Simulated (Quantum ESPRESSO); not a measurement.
# Angle-resolved view of monolayer GeS, strain -4 %, part 2 of 7

Wanted: the bands by layer, the work function or ionisation potential, and valence spectra of monolayer GeS, strain -4 %.

Quantum ESPRESSO 7.5; DFT, PBEsol, plane waves, ultrasoft GBRV pseudopotentials, scalar-relativistic.

So far: Starting point; Projected DOS and spectra.

## 3. Relaxing the atoms

System of this step: GeS. The cell holds 4 atoms: 2 Ge and 2 S. Cell: a = 3.500 Å, b = 4.127 Å, c = 17.681 Å, α = 90.0°, β = 90.0°, γ = 90.0°. It derives from GeS. How the cell was made: sheets cut from a layered crystal; 1 sheet; biaxial strain (%): -4. Regions: L1, 2 atoms (1 S and 1 Ge); L2, 2 atoms (1 Ge and 1 S). Vacuum lies along c.

Levels and vacuum steps follow bond lengths, so the atoms are relaxed first. A dispersion term is on.

Contents of relax.in:

```
&control
  calculation = 'relax'
  prefix = 'pes'
  outdir = './tmp'
  pseudo_dir = './pp'
  tprnfor = .true.
  nstep = 45
  forc_conv_thr = 0.00117
/
&system
  ibrav = 0
  nat = 4
  ntyp = 2
  ecutwfc = 40.0
  ecutrho = 200.0
  occupations = 'smearing'
  nbnd = 28
  smearing = 'fd'
  degauss = 0.00147
  vdw_corr = 'dft-d3'
  dftd3_version = 4
/
&electrons
  conv_thr = 2.4e-08
  mixing_beta = 0.3
  electron_maxstep = 120
  mixing_mode = 'local-TF'
/
&ions
/
ATOMIC_SPECIES
Ge 72.6300 ge_pbesol_v1.4.uspp.F.UPF
S 32.0600 s_pbesol_v1.4.uspp.F.UPF
CELL_PARAMETERS angstrom
 3.500160000 0.000000000 0.000000000
 0.000000000 4.127040000 0.000000000
 0.000000000 0.000000000 17.681039800
ATOMIC_POSITIONS crystal
Ge 0.750000000 0.627700000 0.575816802
S 0.250000000 0.997700000 0.558981797
S 0.750000000 0.497700000 0.441018203
Ge 0.250000000 0.127700000 0.424183198
K_POINTS automatic
6 6 1 0 0 0
```

The run is started by

```console
> OMP_NUM_THREADS=1 mpirun -n 4 pw.x -nk 4 -in relax.in > relax.out
```

What it wrote:

```text
[banner, memory and clock lines left out]
Program PWSCF v.7.5 starts

          URL

     Message from routine setup:
     using ibrav=0 with symmetry is DISCOURAGED, use correct ibrav instead

     G-vector sticks info

     bravais-lattice index     =            0
     lattice parameter (alat)  =       6.6143  a.u.
     unit-cell volume          =    1723.5781 (a.u.)^3
     number of atoms/cell      =            4
     number of atomic types    =            2
     number of electrons       =        40.00
     number of Kohn-Sham states=           28
     kinetic-energy cutoff     =      40.0000  Ry
     charge density cutoff     =     200.0000  Ry
     scf convergence threshold =      2.4E-08
     mixing beta               =       0.3000
     number of iterations used =            8  local-TF  mixing
     energy convergence thresh.=      1.0E-04
     force convergence thresh. =      1.2E-03
     Exchange-correlation= SLA  PW   PSX  PSC
                           (   1   4  10   8   0   0   0)
     nstep                     =           45

     celldm(1)=   6.614344  celldm(2)=   0.000000  celldm(3)=   0.000000
     celldm(4)=   0.000000  celldm(5)=   0.000000  celldm(6)=   0.000000

     crystal axes: (cart. coord. in units of alat)
               a(1) = (   1.000000   0.000000   0.000000 )
               a(2) = (   0.000000   1.179100   0.000000 )
               a(3) = (   0.000000   0.000000   5.051495 )

     reciprocal axes: (cart. coord. in units 2 pi/alat)
               b(1) = (  1.000000  0.000000  0.000000 )
               b(2) = (  0.000000  0.848104  0.000000 )
               b(3) = (  0.000000  0.000000  0.197961 )

     PseudoPot. # 1 for Ge read from file:
     ./pp/ge_pbesol_v1.4.uspp.F.UPF
     Pseudo is Ultrasoft + core correction, Zval = 14.0
     Generated by new atomic code, or converted to UPF format
     Using radial grid of  873 points,  6 beta functions with:
                l(1) =   0
                l(2) =   0
                l(3) =   1
                l(4) =   1
                l(5) =   2
                l(6) =   2
     Q(r) pseudized with  8 coefficients,  rinner =    1.400   1.400   1.400
                                                       1.400   1.400

     PseudoPot. # 2 for S  read from file:
     ./pp/s_pbesol_v1.4.uspp.F.UPF
     Pseudo is Ultrasoft + core correction, Zval =  6.0
     Generated by new atomic code, or converted to UPF format
     Using radial grid of  907 points,  6 beta functions with:
                l(1) =   0
                l(2) =   0
                l(3) =   1
                l(4) =   1
                l(5) =   2
                l(6) =   2
     Q(r) pseudized with  8 coefficients,  rinner =    1.300   1.300   1.300
                                                       1.300   1.300

     atomic species   valence    mass     pseudopotential
     Ge               14.00    72.63000     Ge( 1.00)
     S                 6.00    32.06000     S ( 1.00)

      4 Sym. Ops. (no inversion) found ( 3 have fractional translation)

   Cartesian axes

     site n.     atom                  positions (alat units)
         1        Ge     tau(   1) = (   0.7500000   0.7401213   2.9087355  )
         2        S      tau(   2) = (   0.2500000   1.1763885   2.8236936  )
         3        S      tau(   3) = (   0.7500000   0.5868383   2.2278011  )
         4        Ge     tau(   4) = (   0.2500000   0.1505711   2.1427592  )

     DFT-D3 Dispersion Correction (3-body terms):
       Reference C6 values for interpolation:

         atom   Coordination number   C6
         S          0.000           268.01
         S          0.995           261.99
         S          1.990           251.62
         Ge         0.000           727.09
         Ge         0.943           633.70
         Ge         1.945           573.31
         Ge         2.919           459.90
         Ge         3.897           360.58

       Values used:

         atom   Coordination number  R0_AB[au]  C6      C8
         Ge         3.402            3.649    409.41  37707.99
         S          3.382            3.128    251.62  12327.25
         S          3.382            3.128    251.62  12327.25
         Ge         3.402            3.649    409.41  37707.99

         Molecular C6 ( Ry / a.u.^6 ) =      5200.65

     number of k points=    16  Fermi-Dirac smearing, width (Ry)=  0.0015
                       cart. coord. in units 2pi/alat
        k(    1) = (   0.0000000   0.0000000   0.0000000), wk =   0.0555556
        k(    2) = (   0.0000000   0.1413507   0.0000000), wk =   0.1111111
        k(    3) = (   0.0000000   0.2827014   0.0000000), wk =   0.1111111
        k(    4) = (   0.0000000  -0.4240521   0.0000000), wk =   0.0555556
        k(    5) = (   0.1666667   0.0000000   0.0000000), wk =   0.1111111
        k(    6) = (   0.1666667   0.1413507   0.0000000), wk =   0.2222222
        k(    7) = (   0.1666667   0.2827014   0.0000000), wk =   0.2222222
        k(    8) = (   0.1666667  -0.4240521   0.0000000), wk =   0.1111111
        k(    9) = (   0.3333333   0.0000000   0.0000000), wk =   0.1111111
        k(   10) = (   0.3333333   0.1413507   0.0000000), wk =   0.2222222
        k(   11) = (   0.3333333   0.2827014   0.0000000), wk =   0.2222222
        k(   12) = (   0.3333333  -0.4240521   0.0000000), wk =   0.1111111
        k(   13) = (  -0.5000000   0.0000000   0.0000000), wk =   0.0555556
        k(   14) = (  -0.5000000   0.1413507   0.0000000), wk =   0.1111111
        k(   15) = (  -0.5000000   0.2827014   0.0000000), wk =   0.1111111
        k(   16) = (  -0.5000000  -0.4240521   0.0000000), wk =   0.0555556

     Dense  grid:    82217 G-vectors     FFT dimensions: (  30,  36, 160)

     Smooth grid:    58907 G-vectors     FFT dimensions: (  30,  32, 135)

     Initial potential from superposition of free atoms

     starting charge      39.9983, renormalised to      40.0000

     negative rho (up, down):  2.331E-04 0.000E+00
     Starting wfcs are   26 randomized atomic wfcs +    2 random wfcs

     per-process dynamical memory:    68.5 Mb

     Self-consistent Calculation

     iteration #  1     ecut=    40.00 Ry     beta= 0.30
     Davidson diagonalization with overlap
     ethr =  1.00E-02,  avg # of iterations =  5.6

     Threshold (ethr) on eigenvalues was too large:
     Diagonalizing with lowered threshold

     Davidson diagonalization with overlap
     ethr =  2.72E-04,  avg # of iterations =  3.6

     negative rho (up, down):  3.278E-07 0.000E+00

     total energy              =    -474.52011041 Ry
     estimated scf accuracy    <       0.10886414 Ry

[...]
Energy error            =      2.1E-05 Ry
     Gradient error          =      2.5E-03 Ry/Bohr

     number of scf cycles    =   9
     number of bfgs steps    =   8

     energy             old  =    -474.5091691189 Ry
     energy             new  =    -474.5091901898 Ry

     CASE: energy            _new < energy            _old

     new trust radius        =       0.0118881652 bohr
     new conv_thr            =       0.0000000002 Ry

ATOMIC_POSITIONS (crystal)
Ge               0.7500000000        0.6143075560        0.5744130061
S                0.2500000000        1.0110924440        0.5586883322
S                0.7500000000        0.5110924440        0.4413116678
Ge               0.2500000000        0.1143075560        0.4255869939

     XML data file
     NEW-OLD atomic charge density approx. for the potential

[...]
per-process dynamical memory:    76.5 Mb

     Self-consistent Calculation

[...]
Threshold (ethr) on eigenvalues was too large:
     Diagonalizing with lowered threshold

[...]
End of self-consistent calculation

[...]
k = 0.0000-0.4241 0.0000 (  7376 PWs)   bands (ev):

[...]
k = 0.1667 0.0000 0.0000 (  7357 PWs)   bands (ev):

[...]
k = 0.1667 0.1414 0.0000 (  7363 PWs)   bands (ev):

[...]
k = 0.1667 0.2827 0.0000 (  7388 PWs)   bands (ev):

[...]
k = 0.1667-0.4241 0.0000 (  7376 PWs)   bands (ev):

[...]
k = 0.3333 0.0000 0.0000 (  7343 PWs)   bands (ev):

[...]
k = 0.3333 0.1414 0.0000 (  7346 PWs)   bands (ev):

[...]
4.1427   4.5165   5.0706   5.3495

          k = 0.3333 0.2827 0.0000 (  7355 PWs)   bands (ev):

[...]
4.5953   4.7631   5.6595   6.3180

          k = 0.3333-0.4241 0.0000 (  7362 PWs)   bands (ev):

[...]
5.1290   5.1290   6.3118   6.3118

          k =-0.5000 0.0000 0.0000 (  7334 PWs)   bands (ev):

[...]
2.8180   2.8180   5.9945   5.9945

          k =-0.5000 0.1414 0.0000 (  7346 PWs)   bands (ev):

[...]
3.3826   3.3826   5.7840   5.7840

          k =-0.5000 0.2827 0.0000 (  7360 PWs)   bands (ev):

[...]
-4.4739  -4.4739  -2.4718  -2.4718   2.4163   2.4163   3.4083   3.4083
     4.7543   4.7543   6.1387   6.1387

          k =-0.5000-0.4241 0.0000 (  7360 PWs)   bands (ev):

   -25.0822 -25.0822 -25.0568 -25.0568 -25.0312 -25.0312 -25.0259 -25.0259
   -25.0001 -25.0001 -13.4242 -13.4242  -8.7366  -8.7366  -5.9876  -5.9876
    -5.0669  -5.0669  -2.4839  -2.4839   2.5808   2.5808   4.2595   4.2595
     4.7598   4.7598   7.1894   7.1894

     the Fermi energy is    -0.1403 ev

!    total energy              =    -474.50921641 Ry
[...]
smearing contrib. (-TS)   =      -0.00000000 Ry
     internal energy E=F+TS    =    -474.50921641 Ry

     The total energy is F=E-TS. E is the sum of the following terms:
     one-electron contribution =   -1462.26610164 Ry
     hartree contribution      =     750.86542309 Ry
     xc contribution           =    -131.90490981 Ry
     ewald contribution        =     368.84507265 Ry
     DFT-D3 Dispersion         =      -0.04870070 Ry

     convergence has been achieved in   9 iterations

[...]
Forces acting on atoms (cartesian axes, Ry/au):

     atom    1 type  1   force =     0.00000000   -0.00060960    0.00113438
     atom    2 type  2   force =     0.00000000    0.00060960    0.00289020
     atom    3 type  2   force =     0.00000000    0.00060960   -0.00289020
     atom    4 type  1   force =     0.00000000   -0.00060960   -0.00113438

     Total force =     0.004557     Total SCF correction =     0.000049
     Energy error            =      2.6E-05 Ry
     Gradient error          =      2.9E-03 Ry/Bohr

     number of scf cycles    =  10
     number of bfgs steps    =   9

     energy             old  =    -474.5091901898 Ry
     energy             new  =    -474.5092164051 Ry

     CASE: energy            _new < energy            _old

     new trust radius        =       0.0130769817 bohr
     new conv_thr            =       0.0000000002 Ry

ATOMIC_POSITIONS (crystal)
Ge               0.7500000000        0.6142676788        0.5740217348
S                0.2500000000        1.0111323212        0.5590477301
S                0.7500000000        0.5111323212        0.4409522699
Ge               0.2500000000        0.1142676788        0.4259782652

     XML data file
     NEW-OLD atomic charge density approx. for the potential

[...]
per-process dynamical memory:    76.5 Mb

     Self-consistent Calculation

[...]
Threshold (ethr) on eigenvalues was too large:
     Diagonalizing with lowered threshold

[...]
total energy              =    -474.50925376 Ry
     estimated scf accuracy    <       0.00001357 Ry

     iteration #  2     ecut=    40.00 Ry     beta= 0.30
     Davidson diagonalization with overlap
     ethr =  3.39E-08,  avg # of iterations =  1.0

     negative rho (up, down):  9.298E-05 0.000E+00

     total energy              =    -474.50925130 Ry
     estimated scf accuracy    <       0.00000801 Ry

     iteration #  3     ecut=    40.00 Ry     beta= 0.30
     Davidson diagonalization with overlap
     ethr =  2.00E-08,  avg # of iterations =  1.9

     negative rho (up, down):  8.240E-05 0.000E+00

     total energy              =    -474.50925198 Ry
     estimated scf accuracy    <       0.00000012 Ry

     iteration #  4     ecut=    40.00 Ry     beta= 0.30
     Davidson diagonalization with overlap
     ethr =  3.12E-10,  avg # of iterations =  2.9

     negative rho (up, down):  7.192E-05 0.000E+00

     total energy              =    -474.50925196 Ry
     estimated scf accuracy    <       0.00000006 Ry

     iteration #  5     ecut=    40.00 Ry     beta= 0.30
     Davidson diagonalization with overlap
     ethr =  1.38E-10,  avg # of iterations =  2.0

     negative rho (up, down):  6.965E-05 0.000E+00

     total energy              =    -474.50925198 Ry
     estimated scf accuracy    <          6.3E-09 Ry

     iteration #  6     ecut=    40.00 Ry     beta= 0.30
     Davidson diagonalization with overlap
     ethr =  1.57E-11,  avg # of iterations =  2.2

     negative rho (up, down):  6.400E-05 0.000E+00

     total energy              =    -474.50925198 Ry
     estimated scf accuracy    <          3.6E-09 Ry

     iteration #  7     ecut=    40.00 Ry     beta= 0.30
     Davidson diagonalization with overlap
     ethr =  8.96E-12,  avg # of iterations =  2.0

     negative rho (up, down):  6.248E-05 0.000E+00

     total energy              =    -474.50925198 Ry
     estimated scf accuracy    <          1.1E-09 Ry

     iteration #  8     ecut=    40.00 Ry     beta= 0.30
     Davidson diagonalization with overlap
     ethr =  2.75E-12,  avg # of iterations =  1.4

     negative rho (up, down):  5.890E-05 0.000E+00

     total energy              =    -474.50925199 Ry
     estimated scf accuracy    <          5.4E-10 Ry

     iteration #  9     ecut=    40.00 Ry     beta= 0.30
     Davidson diagonalization with overlap
     ethr =  1.36E-12,  avg # of iterations =  2.0

     negative rho (up, down):  5.801E-05 0.000E+00

     End of self-consistent calculation

          k = 0.0000 0.0000 0.0000 (  7377 PWs)   bands (ev):

   -25.0822 -25.0723 -25.0672 -25.0640 -25.0431 -25.0322 -25.0233 -25.0172
   -25.0115 -25.0034 -15.7041 -13.6127  -8.4342  -5.7857  -5.3046  -5.0774
    -4.0029  -3.0497  -2.4540  -0.8289   0.3492   2.1248   3.1865   3.2331
     4.0819   4.1591   4.2008   5.7806

          k = 0.0000 0.1414 0.0000 (  7388 PWs)   bands (ev):

   -25.0815 -25.0729 -25.0674 -25.0647 -25.0412 -25.0319 -25.0229 -25.0176
   -25.0111 -25
```

The job ended after 5 min (4 MPI ranks of Arm Neoverse V1, shared host; 20 min of CPU time).

Relaxation path:

| step | energy less that of the first step (eV) | largest force (eV/Å) |
| --- | --- | --- |
| 1 | 0.0000 | 0.6307 |
| 2 | -0.0280 | 0.4596 |
| 3 | -0.0486 | 0.2825 |
| 4 | -0.0624 | 0.0895 |
| 5 | -0.0632 | 0.0722 |
| 6 | -0.0635 | 0.0614 |
| 7 | -0.0638 | 0.0451 |
| 8 | -0.0642 | 0.0502 |
| 9 | -0.0644 | 0.0652 |
| 10 | -0.0648 | 0.0759 |
| 11 | -0.0653 | 0.0820 |
| 12 | -0.0661 | 0.0841 |
| 13 | -0.0671 | 0.0793 |
| 14 | -0.0681 | 0.0667 |
| 15 | -0.0686 | 0.0394 |

The atoms that moved most (Å):

```csv
atom,dx,dy,dz,length
Ge1,0.000,-0.065,-0.076,0.100
Ge4,0.000,-0.065,0.076,0.100
S3,0.000,0.065,-0.057,0.087
S2,0.000,0.065,0.057,0.087
```

The relaxed structure:

```xyz
4
Lattice="3.5002 0.0000 0.0000 0.0000 4.1270 0.0000 0.0000 0.0000 17.6810" Properties=species:S:1:pos:R:3
Ge    2.6251    2.5255   10.1046
S     0.8750    4.1826    9.9407
S     2.6251    2.1191    7.7403
Ge    0.8750    0.4620    7.5765
```

A gap read on the k-mesh alone can miss the band edges.

This step gave:

| Quantity | Value |
| --- | --- |
| free energy | -6456.0305 eV |
| Fermi energy | 0.01805 eV |
| gap on the k-mesh | 1.111 eV |

The relaxation ends 17 meV an atom lower, with a largest force of 0.039 eV/Å.

(Continued in part 3 of 7.)

[Logs are printed without paths, hosts, clocks, repeated set-up lines and the standing remarks that a program may print on its own settings, such as how far it seeks lower states.]

[Hosts, paths, dates, database ids (printed as entryN), source tags and the programs' standing remarks are cut or masked in the printed files.]

[Maps of the electrostatic potential energy from the unnamed code leave out the sawtooth potential of an applied field or a dipole correction, so their vacuum need not be flat; work functions include it.]
